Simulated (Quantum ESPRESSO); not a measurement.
# Slabs cut along (100) from LiF: ionisation potential against thickness (PBEsol, Quantum ESPRESSO)

How thick must slabs cut along (100) from LiF be for steady band edges?

All values are computed: Quantum ESPRESSO 7.5, PBEsol, plane waves, scalar-relativistic unless marked; slabs or sheets with vacuum, the vacuum level from the planar mean of the electrostatic potential. 1×1 cells on a fixed bulk lattice, relaxed; L is the slab's thickness including one mean plane spacing.

| L (Å) | atoms | ionisation potential (eV) | affinity (eV) | gap (eV) |
| --- | --- | --- | --- | --- |
| 8 | 8 | 7.67 | 0.77 | 6.90 |
| 12 | ? | ? | ? | ? |
| 16 | 16 | 7.68 | 0.76 | 6.92 |
| 20 | 20 | 7.68 | 0.75 | 6.93 |

**Fit.** The shown values lie within 0.01 eV of their mean, 7.68 eV, with no steady drift. The mean serves as the estimate. The gap goes from 6.90 to 6.93 eV, so it doesn't close as confined bulk bands would. In the thickest slab the valence top (50 % in the top region, 0 % in the middle) and the lowest empty level (39 % in the top region, 0 % in the middle) keep to the faces, so a surface state forms that edge.

**The withheld row.** The prediction is the mean = 7.68 eV. The run gave atoms 12, ionisation potential 7.68 eV, affinity 0.76 eV, gap 6.92 eV. The miss in ionisation potential is +0.00 eV, within the scatter of the fitted rows.

Kohn–Sham gaps are too small, so the affinities are too large and the ionisation potentials usually too small; differences between like compounds are more trustworthy than the values.

Wall times in the study that this comes from, which may hold more runs than are used here (PBEsol, LiF, cutoff 544.2 eV), on shared hosts:

| program | run | atoms | k-mesh | hardware | runs | wall time |
| --- | --- | --- | --- | --- | --- | --- |
| Quantum ESPRESSO's pw.x | relaxation of atoms | 8 | 10×10×1 | 4 MPI ranks of Arm Neoverse V1 | 1 | 4.3 min |
| Quantum ESPRESSO's pw.x | SCF | 8 | 12×12×1 | 4 MPI ranks of Arm Neoverse V1 | 1 | 50 s |
| Quantum ESPRESSO's pp.x and average.x | post-processing | 8 | 12×12×1 | 1 thread of Arm Neoverse V1 | 1 | 1.5 s |
| Quantum ESPRESSO's projwfc.x | projections | 8 | 12×12×1 | 4 MPI ranks of Arm Neoverse V1 | 1 | 1.1 s |
| Quantum ESPRESSO's pw.x | relaxation of atoms | 12 | 10×10×1 | 8 MPI ranks of Arm Neoverse N1 | 1 | 15 min |
| Quantum ESPRESSO's pw.x | SCF | 12 | 12×12×1 | 8 MPI ranks of Arm Neoverse N1 | 1 | 1.8 min |
| Quantum ESPRESSO's pp.x and average.x | post-processing | 12 | 12×12×1 | 1 thread of Arm Neoverse N1 | 1 | 1.9 s |
| Quantum ESPRESSO's projwfc.x | projections | 12 | 12×12×1 | 8 MPI ranks of Arm Neoverse N1 | 1 | 2 s |
| Quantum ESPRESSO's pw.x | relaxation of atoms | 16 to 20 | 10×10×1 | 4 MPI ranks of Arm Neoverse V2 | 2 | 25 to 28 min each |
| Quantum ESPRESSO's pw.x | SCF | 16 to 20 | 12×12×1 | 4 MPI ranks of Arm Neoverse V2 | 2 | 2.4 to 3.9 min each |
| Quantum ESPRESSO's pp.x and average.x | post-processing | 16 to 20 | 12×12×1 | 1 thread of Arm Neoverse V2 | 2 | 1.5 to 1.6 s each |
| Quantum ESPRESSO's projwfc.x | projections | 16 to 20 | 12×12×1 | 4 MPI ranks of Arm Neoverse V2 | 2 | 1.9 to 2.6 s each |

Each time is that of one step. Some steps read the files of earlier runs, which need not all be listed here.
